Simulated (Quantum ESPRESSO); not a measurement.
# SrO (Fm-3m): converging a phonon run

Wanted: convergence of the phonon frequencies of SrO (Fm-3m).

Program: Quantum ESPRESSO 7.5. Level of theory: DFT LDA, scalar-relativistic, plane waves, GBRV ultrasoft pseudopotentials. Results are calculated unless marked as measured.

Most raw output is cut from this account.

The database entry behind the starting cell differs from later determinations by our own check (about 0.5 % short), so it need not match the best structure at ambient conditions.

### 1. The structure

It takes space group Fm-3m (No. 225, cubic). Conventional cell: a = 5.133 Å, b = 5.133 Å, c = 5.133 Å, α = 90.00°, β = 90.00°, γ = 90.00°. Sr has 6 O at 2.57 Å nearest. Nearest to O lie 6 Sr at 2.57 Å. Farther neighbours and most contacts between anions are not listed.

### 2. A probe with smearing

A cheap run with smearing and empty bands tells whether the crystal has a gap, which decides between fixed occupations and smearing later on.

probe.in reads:

```
&control
   calculation = 'scf'
   prefix = 'x'
   outdir = './tmp'
   pseudo_dir = './pseudo'
   tprnfor = .true.
   tstress = .true.
   verbosity = 'high'
/
&system
   ibrav = 2
   celldm(1) = 9.69920831
   nat = 2
   ntyp = 2
   ecutwfc = 45.0
   ecutrho = 270.0
   occupations = 'smearing'
   smearing = 'gaussian'
   degauss = 0.01
/
&electrons
   conv_thr = 1.0d-07
   mixing_beta = 0.7
   electron_maxstep = 100
/
ATOMIC_SPECIES
 Sr     87.6200  Sr.upf
 O      15.9990  O.upf
ATOMIC_POSITIONS crystal
 Sr     0.500000000   0.500000000   0.500000000
 O      0.000000000   0.000000000   0.000000000
K_POINTS automatic
 6 6 6 0 0 0
```

Started as:

```
> OMP_NUM_THREADS=1 mpirun -n 4 pw.x -nk 4 -in probe.in > probe.out
```

Wall time 2.1 s (4 MPI ranks of Arm Neoverse V2, shared host); 8 s of CPU time.

Numbers from this step:

- volume per atom: 16.90 Å³
- pressure: -3.744 GPa
- gap on the k-mesh: 3.159 eV

A gap of 3.2 eV opens on this mesh, so the crystal is taken as an insulator; the start stands at -3.7 GPa.

### 3. Relaxation

Frequencies change by per cents with a per cent of volume, so the structure is first brought to rest at this level of theory.

relax.in reads:

```
&control
   calculation = 'vc-relax'
   prefix = 'x'
   outdir = './tmp'
   pseudo_dir = './pseudo'
   tprnfor = .true.
   tstress = .true.
   forc_conv_thr = 2.0d-05
   etot_conv_thr = 1.0d-07
   nstep = 40
/
&system
   ibrav = 2
   celldm(1) = 9.69920831
   nat = 2
   ntyp = 2
   ecutwfc = 45.0
   ecutrho = 270.0
   occupations = 'fixed'
   nbnd = 10
/
&electrons
   conv_thr = 1.0d-11
   mixing_beta = 0.7
   electron_maxstep = 100
/
&ions
/
&cell
   press_conv_thr = 0.2
/
ATOMIC_SPECIES
 Sr     87.6200  Sr.upf
 O      15.9990  O.upf
ATOMIC_POSITIONS crystal
 Sr     0.500000000   0.500000000   0.500000000
 O      0.000000000   0.000000000   0.000000000
K_POINTS automatic
 6 6 6 0 0 0
```

Started as:

```
> OMP_NUM_THREADS=1 mpirun -n 4 pw.x -nk 4 -in relax.in > relax.out
```

Run time: 8.7 s. Hardware: 4 MPI ranks; 35 s of CPU time.

The steps of the relaxation:

```
step  energy less that of the first step (eV)  largest force (eV/Å)  pressure (GPa)  volume (Å³)
   1                                   0.0000                0.0000           -3.76        33.80
   2                                  -0.0116                0.0000           -2.01        33.16
   3                                  -0.0158                0.0000            0.16        32.45
   4                                  -0.0158                0.0000           -0.01        32.50
   5                                  -0.0158                0.0000            0.00        32.50
   6                                  -0.0152                0.0000            0.02        32.50
```

```csv
"conventional cell, symmetrised",before,after,change
a (Å),5.133,5.066,-1.3 %
b (Å),5.133,5.066,-1.3 %
c (Å),5.133,5.066,-1.3 %
volume (Å³/atom),16.90,16.25,-3.9 %
```

Final coordinates:

```xyz
2
Lattice="-2.5328 0.0000 2.5328 0.0000 2.5328 2.5328 -2.5328 2.5328 0.0000" Properties=species:S:1:pos:R:3 pbc="T T T"
Sr   -2.5328    2.5328    2.5328
O     0.0000    0.0000    0.0000
```

The last row of the table of steps is pw.x's closing run on a basis chosen anew for the final cell, so its energy can jump.

Read from the output:

- volume per atom: 16.25 Å³
- pressure: 0.02 GPa
- gap on the k-mesh: 3.129 eV

The volume changes by -3.9 % from the cell with which this run began.

### 4. Ground state

The response is built on this ground state, so it is converged far tighter than an energy would need. With a gap, occupations are fixed, which also allows the response to an electric field.

scf.in reads:

```
&control
   calculation = 'scf'
   prefix = 'x'
   outdir = './tmp'
   pseudo_dir = './pseudo'
   tprnfor = .true.
   tstress = .true.
/
&system
   ibrav = 2
   celldm(1) = 9.57258288
   nat = 2
   ntyp = 2
   ecutwfc = 45.0
   ecutrho = 270.0
   occupations = 'fixed'
   nbnd = 10
/
&electrons
   conv_thr = 1.0d-12
   mixing_beta = 0.7
   electron_maxstep = 100
/
ATOMIC_SPECIES
 Sr     87.6200  Sr.upf
 O      15.9990  O.upf
ATOMIC_POSITIONS crystal
 Sr     0.500000000   0.500000000   0.500000000
 O      0.000000000   0.000000000   0.000000000
K_POINTS automatic
 8 8 8 0 0 0
```

Started as:

```
> OMP_NUM_THREADS=1 mpirun -n 4 pw.x -nk 4 -in scf.in > scf.out
```

The job ended after 4.6 s (4 MPI ranks).

This step gave:

```yaml
pressure: 0.019 GPa
```

The cell stands at 0.019 GPa, close enough for phonons.

### 5. Ground state, cutoff 16 Ry

Energy, stress and frequencies converge at unlike rates, so the cutoff is scanned on the frequencies themselves.

scf.in: that of step 4 with these lines changed.

```diff
@@ -13,4 +13,4 @@
    ntyp = 2
-   ecutwfc = 45.0
-   ecutrho = 270.0
+   ecutwfc = 16.0
+   ecutrho = 96.0
    occupations = 'fixed'
```

It took 1.2 s on 4 MPI ranks; 4.4 s of CPU time.

### 6. Response at one wavevector, cutoff 16 Ry

ph.in reads:

```
phonons
&inputph
   prefix = 'x'
   outdir = './tmp'
   fildyn = 's.dyn'
   tr2_ph = 1.0d-18
/
-1.000000000428 0.000000000000 0.000000000000
```

Started as:

```
> OMP_NUM_THREADS=1 mpirun -n 4 ph.x -nk 4 -in ph.in > ph.out
```

Wall time 10 s (4 MPI ranks); 41 s of CPU time.

### 7. Self-consistent run for the response, cutoff 22 Ry

scf.in: that of step 5 with these lines changed.

```diff
@@ -13,4 +13,4 @@
    ntyp = 2
-   ecutwfc = 16.0
-   ecutrho = 96.0
+   ecutwfc = 22.0
+   ecutrho = 132.0
    occupations = 'fixed'
```

Started as:

```
> OMP_NUM_THREADS=1 mpirun -n 4 pw.x -nk 4 -in scf.in > scf.out
```

Run time: 2 s. Hardware: 4 MPI ranks; 7.7 s of CPU time.

### 8. Response at one wavevector, cutoff 22 Ry

It starts from a fresh copy of the ground state of step 7.

ph.in is that of step 6.

Started as:

```
> OMP_NUM_THREADS=1 mpirun -n 4 ph.x -nk 4 -in ph.in > ph.out
```

The job ended after 17 s (4 MPI ranks).

### 9. Self-consistent run for the response, cutoff 29 Ry

scf.in: that of step 7 with these lines changed.

```diff
@@ -13,4 +13,4 @@
    ntyp = 2
-   ecutwfc = 22.0
-   ecutrho = 132.0
+   ecutwfc = 29.0
+   ecutrho = 174.0
    occupations = 'fixed'
```

Started as:

```
> OMP_NUM_THREADS=1 mpirun -n 4 pw.x -nk 4 -in scf.in > scf.out
```

The job ended after 2.7 s (4 MPI ranks; 10 s of CPU time).

### 10. Response at one wavevector, cutoff 29 Ry

It starts from a fresh copy of the ground state of step 9.

ph.in is that of step 8.

Started as:

```
> OMP_NUM_THREADS=1 mpirun -n 4 ph.x -nk 4 -in ph.in > ph.out
```

Run time: 22 s. Hardware: 4 MPI ranks.

### 11. Ground state, cutoff 36 Ry

scf.in: that of step 9 with these lines changed.

```diff
@@ -13,4 +13,4 @@
    ntyp = 2
-   ecutwfc = 29.0
-   ecutrho = 174.0
+   ecutwfc = 36.0
+   ecutrho = 216.0
    occupations = 'fixed'
```

Started as:

```
> OMP_NUM_THREADS=1 mpirun -n 4 pw.x -nk 4 -in scf.in > scf.out
```

The job ended after 3 s (4 MPI ranks).

### 12. Response at one wavevector, cutoff 36 Ry

It starts from a fresh copy of the ground state of step 11.

ph.in is that of step 10.

Started as:

```
> OMP_NUM_THREADS=1 mpirun -n 4 ph.x -nk 4 -in ph.in > ph.out
```

Wall time 23 s (4 MPI ranks).

The highest mode lies at 312.1 cm⁻¹, +3.0 from the run before, and the lowest at 125.9 cm⁻¹.

### 13. Response at one wavevector, cutoff 45 Ry

It starts from a fresh copy of the ground state of step 4.

ph.in is that of step 12.

Elapsed: 41 s, on 4 MPI ranks; 2.7 min of CPU time.

The highest mode lies at 311.9 cm⁻¹, -0.2 from the run before, and the lowest at 126.0 cm⁻¹.

### 14. Self-consistent run for the response, cutoff 56 Ry

scf.in: that of step 11 with these lines changed.

```diff
@@ -13,4 +13,4 @@
    ntyp = 2
-   ecutwfc = 36.0
-   ecutrho = 216.0
+   ecutwfc = 56.0
+   ecutrho = 336.0
    occupations = 'fixed'
```

Started as:

```
> OMP_NUM_THREADS=1 mpirun -n 4 pw.x -nk 4 -in scf.in > scf.out
```

The job ended after 6.4 s (4 MPI ranks; 25 s of CPU time).

### 15. Response at one wavevector, cutoff 56 Ry

It starts from a fresh copy of the ground state of step 14.

ph.in is that of step 13.

Started as:

```
> OMP_NUM_THREADS=1 mpirun -n 4 ph.x -nk 4 -in ph.in > ph.out
```

It took 68 s on 4 MPI ranks; 4.5 min of CPU time.

The highest mode lies at 311.8 cm⁻¹, -0.1 from the run before, and the lowest at 125.9 cm⁻¹.

### 16. The series together: ecutwfc

No sum rule. Series, by row:

```csv
ecutwfc (Ry),mode 1 (cm⁻¹),mode 2 (cm⁻¹),mode 3 (cm⁻¹),mode 4 (cm⁻¹),mode 5 (cm⁻¹),mode 6 (cm⁻¹),pressure (GPa),CPU time (s)
16,124.6,124.6,190.3,246.4,246.4,336.7,-121.5,45.2
22,124.6,124.6,199.2,236.6,236.6,291,-36.81,77.1
29,125.6,125.6,197.8,241.3,241.3,309.1,-6.29,96.3
36,125.9,125.9,198.2,244.5,244.5,312.1,-0.45,103.6
45,126,126,198.2,244.3,244.3,311.9,0.02,182.6
56,125.9,125.9,198,244,244,311.8,-0.02,295.9
```

Shifts of the modes along the series. Frequency less that of the tightest run against ecutwfc:

```
ecutwfc (Ry)  mode 1 (cm⁻¹)  mode 3 (cm⁻¹)  mode 4 (cm⁻¹)  mode 6 (cm⁻¹)
        16.0          -1.23          -7.67            2.4           24.8
        22.0           -1.3           1.19          -7.41          -20.8
        29.0          -0.26          -0.24          -2.68          -2.74
        36.0           0.08           0.16           0.47           0.27
        45.0           0.14           0.15           0.28           0.11
        56.0              0              0              0              0
```

The modes lie up to 24.8 cm⁻¹ from the reference run of the series, and 0.28 cm⁻¹ in the run next to it.

### 17. Ground state, k mesh 2×2×2

scf.in: that of step 14 with these lines changed.

```diff
@@ -13,4 +13,4 @@
    ntyp = 2
-   ecutwfc = 56.0
-   ecutrho = 336.0
+   ecutwfc = 45.0
+   ecutrho = 270.0
    occupations = 'fixed'
@@ -30,2 +30,2 @@
 K_POINTS automatic
- 8 8 8 0 0 0
+ 2 2 2 0 0 0
```

Started as:

```
> OMP_NUM_THREADS=1 mpirun -n 4 pw.x -nk 2 -in scf.in > scf.out
```

It took 1.6 s on 4 MPI ranks; 6 s of CPU time.

### 18. Response at one wavevector, k mesh 2×2×2

The response is a sum over the zone, so the k mesh is scanned at a fixed cell.

It starts from a fresh copy of the ground state of step 17.

ph.in is that of step 15.

Started as:

```
> OMP_NUM_THREADS=1 mpirun -n 4 ph.x -nk 2 -in ph.in > ph.out
```

Wall time 6.8 s (4 MPI ranks); 27 s of CPU time.

### 19. Ground state, k mesh 3×3×3

scf.in: that of step 17 with these lines changed.

```diff
@@ -30,2 +30,2 @@
 K_POINTS automatic
- 2 2 2 0 0 0
+ 3 3 3 0 0 0
```

Started as:

```
> OMP_NUM_THREADS=1 mpirun -n 4 pw.x -nk 4 -in scf.in > scf.out
```

The job ended after 2 s (4 MPI ranks).

### 20. Response at one wavevector, k mesh 3×3×3

It starts from a fresh copy of the ground state of step 19.

ph.in is that of step 18.

Started as:

```
> OMP_NUM_THREADS=1 mpirun -n 4 ph.x -nk 4 -in ph.in > ph.out
```

The job ended after 11 s (4 MPI ranks; 45 s of CPU time).

### 21. Ground state, k mesh 4×4×4

scf.in: that of step 19 with these lines changed.

```diff
@@ -30,2 +30,2 @@
 K_POINTS automatic
- 3 3 3 0 0 0
+ 4 4 4 0 0 0
```

Started as:

```
> OMP_NUM_THREADS=1 mpirun -n 4 pw.x -nk 4 -in scf.in > scf.out
```

Elapsed: 2.1 s, on 4 MPI ranks.

### 22. Response at one wavevector, k mesh 4×4×4

It starts from a fresh copy of the ground state of step 21.

ph.in is that of step 20.

Started as:

```
> OMP_NUM_THREADS=1 mpirun -n 4 ph.x -nk 4 -in ph.in > ph.out
```

Run time: 16 s. Hardware: 4 MPI ranks.

### 23. Self-consistent run for the response, k mesh 6×6×6

scf.in: that of step 21 with these lines changed.

```diff
@@ -30,2 +30,2 @@
 K_POINTS automatic
- 4 4 4 0 0 0
+ 6 6 6 0 0 0
```

Started as:

```
> OMP_NUM_THREADS=1 mpirun -n 4 pw.x -nk 4 -in scf.in > scf.out
```

It took 3.5 s on 4 MPI ranks; 14 s of CPU time.

### 24. Response at one wavevector, k mesh 6×6×6

It starts from a fresh copy of the ground state of step 23.

ph.in is that of step 22.

Started as:

```
> OMP_NUM_THREADS=1 mpirun -n 4 ph.x -nk 4 -in ph.in > ph.out
```

Run time: 26 s. Hardware: 4 MPI ranks; 1.7 min of CPU time.

### 25. Response at one wavevector, k mesh 8×8×8

It starts from a fresh copy of the ground state of step 4.

ph.in is that of step 24.

Wall time 41 s (4 MPI ranks).

The highest mode lies at 311.9 cm⁻¹, +0.1 from the run before, and the lowest at 126.0 cm⁻¹.

### 26. Self-consistent run for the response, k mesh 12×12×12

scf.in: that of step 23 with these lines changed.

```diff
@@ -30,2 +30,2 @@
 K_POINTS automatic
- 6 6 6 0 0 0
+ 12 12 12 0 0 0
```

Started as:

```
> OMP_NUM_THREADS=1 mpirun -n 4 pw.x -nk 4 -in scf.in > scf.out
```

The job ended after 7.8 s (4 MPI ranks).

### 27. Response at one wavevector, k mesh 12×12×12

It starts from a fresh copy of the ground state of step 26.

ph.in is that of step 25.

Started as:

```
> OMP_NUM_THREADS=1 mpirun -n 4 ph.x -nk 4 -in ph.in > ph.out
```

Elapsed: 1.7 min, on 4 MPI ranks; 6.9 min of CPU time.

The highest mode lies at 311.9 cm⁻¹, +0.0 from the run before, and the lowest at 126.0 cm⁻¹.

### 28. The series together: k divisions

No sum rule. Series, by row:

```
k divisions (longest)  mode 1 (cm⁻¹)  mode 2 (cm⁻¹)  mode 3 (cm⁻¹)  mode 4 (cm⁻¹)  mode 5 (cm⁻¹)  mode 6 (cm⁻¹)  pressure (GPa)  CPU time (s)
                    2         -174.5         -174.5          96.43          96.43          177.9          207.5            0.43          32.8
                    3          129.8          129.8          201.9          227.2          227.2          311.3            0.21          53.1
                    4            125            125          197.8          239.6          239.6          310.3            0.05          71.1
                    6            126            126          198.2            244            244          311.8            0.02         115.5
                    8            126            126          198.2          244.3          244.3          311.9            0.02         183.1
                   12            126            126          198.2          244.3          244.3          311.9            0.02         446.2
```

Shifts of the modes along the series. Table of frequency less that of the tightest run by k divisions:

```csv
k divisions,mode 1 (cm⁻¹),mode 3 (cm⁻¹),mode 4 (cm⁻¹),mode 5 (cm⁻¹),mode 6 (cm⁻¹)
2.00,-301,-102,-148,-66.4,-104
3.00,3.79,3.74,-17.1,-17.1,-0.66
4.00,-0.96,-0.33,-4.69,-4.69,-1.65
6.00,-0.05,-0.01,-0.28,-0.28,-0.1
8.00,0,0,-0.01,-0.01,0
12.00,0,0,0,0,0
```

The modes lie up to 300.5 cm⁻¹ from the reference run of the series, and 0.01 cm⁻¹ in the run next to it.

### 29. Ground state, ecutrho 180 Ry

scf.in: that of step 26 with these lines changed.

```diff
@@ -14,3 +14,2 @@
    ecutwfc = 45.0
-   ecutrho = 270.0
    occupations = 'fixed'
@@ -30,2 +29,2 @@
 K_POINTS automatic
- 12 12 12 0 0 0
+ 8 8 8 0 0 0
```

Started as:

```
> OMP_NUM_THREADS=1 mpirun -n 4 pw.x -nk 4 -in scf.in > scf.out
```

Run time: 5 s. Hardware: 4 MPI ranks.

### 30. Response at one wavevector, ecutrho 180 Ry

The density cutoff sets the real-space grid. Four times the wave cutoff is exact for the density of norm-conserving files; finer grids help exchange and correlation, core corrections and augmentation charges.

It starts from a fresh copy of the ground state of step 29.

ph.in is that of step 27.

Started as:

```
> OMP_NUM_THREADS=1 mpirun -n 4 ph.x -nk 4 -in ph.in > ph.out
```

Run time: 39 s. Hardware: 4 MPI ranks.

The highest mode lies at 311.6 cm⁻¹, and the lowest at 126.0 cm⁻¹.

### 31. Self-consistent run for the response, ecutrho 270 Ry

scf.in: that of step 29 with these lines changed.

```diff
@@ -14,2 +14,3 @@
    ecutwfc = 45.0
+   ecutrho = 270.0
    occupations = 'fixed'
```

Started as:

```
> OMP_NUM_THREADS=1 mpirun -n 4 pw.x -nk 4 -in scf.in > scf.out
```

The job ended after 4.7 s (4 MPI ranks).

### 32. Response at one wavevector, ecutrho 270 Ry

It starts from a fresh copy of the ground state of step 31.

ph.in is that of step 30.

Started as:

```
> OMP_NUM_THREADS=1 mpirun -n 4 ph.x -nk 4 -in ph.in > ph.out
```

The job ended after 41 s (4 MPI ranks).

The highest mode lies at 311.9 cm⁻¹, +0.3 from the run before, and the lowest at 126.0 cm⁻¹.

### 33. Self-consistent run for the response, ecutrho 360 Ry

scf.in: that of step 31 with these lines changed.

```diff
@@ -14,3 +14,3 @@
    ecutwfc = 45.0
-   ecutrho = 270.0
+   ecutrho = 360.0
    occupations = 'fixed'
```

Started as:

```
> OMP_NUM_THREADS=1 mpirun -n 4 pw.x -nk 4 -in scf.in > scf.out
```

Wall time 5.4 s (4 MPI ranks).

### 34. Response at one wavevector, ecutrho 360 Ry

It starts from a fresh copy of the ground state of step 33.

ph.in is that of step 32.

Started as:

```
> OMP_NUM_THREADS=1 mpirun -n 4 ph.x -nk 4 -in ph.in > ph.out
```

Run time: 46 s. Hardware: 4 MPI ranks.

The highest mode lies at 311.8 cm⁻¹, -0.2 from the run before, and the lowest at 125.8 cm⁻¹.

### 35. Self-consistent run for the response, ecutrho 450 Ry

scf.in: that of step 33 with these lines changed.

```diff
@@ -14,3 +14,3 @@
    ecutwfc = 45.0
-   ecutrho = 360.0
+   ecutrho = 450.0
    occupations = 'fixed'
```

Started as:

```
> OMP_NUM_THREADS=1 mpirun -n 4 pw.x -nk 4 -in scf.in > scf.out
```

Elapsed: 5.8 s, on 4 MPI ranks; 23 s of CPU time.

### 36. Response at one wavevector, ecutrho 450 Ry

It starts from a fresh copy of the ground state of step 35.

ph.in is that of step 34.

Started as:

```
> OMP_NUM_THREADS=1 mpirun -n 4 ph.x -nk 4 -in ph.in > ph.out
```

Wall time 49 s (4 MPI ranks).

The highest mode lies at 311.8 cm⁻¹, +0.0 from the run before, and the lowest at 125.8 cm⁻¹.

### 37. Self-consistent run for the response, ecutrho 540 Ry

scf.in: that of step 35 with these lines changed.

```diff
@@ -14,3 +14,3 @@
    ecutwfc = 45.0
-   ecutrho = 450.0
+   ecutrho = 540.0
    occupations = 'fixed'
```

Started as:

```
> OMP_NUM_THREADS=1 mpirun -n 4 pw.x -nk 4 -in scf.in > scf.out
```

It took 6.5 s on 4 MPI ranks; 26 s of CPU time.

### 38. Response at one wavevector, ecutrho 540 Ry

It starts from a fresh copy of the ground state of step 37.

ph.in is that of step 36.

Started as:

```
> OMP_NUM_THREADS=1 mpirun -n 4 ph.x -nk 4 -in ph.in > ph.out
```

It took 54 s on 4 MPI ranks; 3.6 min of CPU time.

The highest mode lies at 311.8 cm⁻¹, -0.0 from the run before, and the lowest at 125.9 cm⁻¹.

### 39. The series together: ecutrho/ecutwfc

No sum rule. Series, by row:

```
ecutrho/ecutwfc  mode 1 (cm⁻¹)  mode 2 (cm⁻¹)  mode 3 (cm⁻¹)  mode 4 (cm⁻¹)  mode 5 (cm⁻¹)  mode 6 (cm⁻¹)  pressure (GPa)  CPU time (s)
              4            126            126          198.2          243.8          243.8          311.6            0.02         175.6
              6            126            126          198.2          244.3          244.3          311.9            0.02         183.4
              8          125.8          125.8          198.1          244.1          244.1          311.8            0.02         202.7
             10          125.8          125.8          198.1          244.1          244.1          311.8            0.02         217.6
             12          125.9          125.9          198.2          244.1          244.1          311.8            0.02         239.1
```

Shifts of the modes along the series. The frequency less that of the tightest run by ecutrho/ecutwfc:

```
ecutrho/ecutwfc  mode 1 (cm⁻¹)  mode 3 (cm⁻¹)  mode 4 (cm⁻¹)  mode 6 (cm⁻¹)
           4.00           0.07           0.07          -0.26          -0.11
           6.00           0.08           0.02            0.2           0.17
           8.00          -0.09          -0.06          -0.03              0
          10.00          -0.08          -0.06          -0.02           0.04
          12.00              0              0              0              0
```

The modes lie up to 0.3 cm⁻¹ from the reference run of the series, and 0.08 cm⁻¹ in the run next to it.

### 40. Ground state, conv_thr 0.0001 Ry

scf.in: that of step 37 with these lines changed.

```diff
@@ -14,3 +14,3 @@
    ecutwfc = 45.0
-   ecutrho = 540.0
+   ecutrho = 270.0
    occupations = 'fixed'
@@ -19,3 +19,3 @@
 &electrons
-   conv_thr = 1.0d-12
+   conv_thr = 1.0d-04
    mixing_beta = 0.7
```

Started as:

```
> OMP_NUM_THREADS=1 mpirun -n 4 pw.x -nk 4 -in scf.in > scf.out
```

Wall time 2 s (4 MPI ranks).

[end of part 1 of 2]

[Host names and launcher messages were left out of these logs when they were recorded.]

[Logs are printed without paths, hosts, clocks, repeated set-up lines and the standing remarks that a program may print on its own settings, such as how far it seeks lower states.]

[Hosts, paths, dates, database ids (printed as entryN), source tags and the programs' standing remarks are cut or masked in the printed files.]
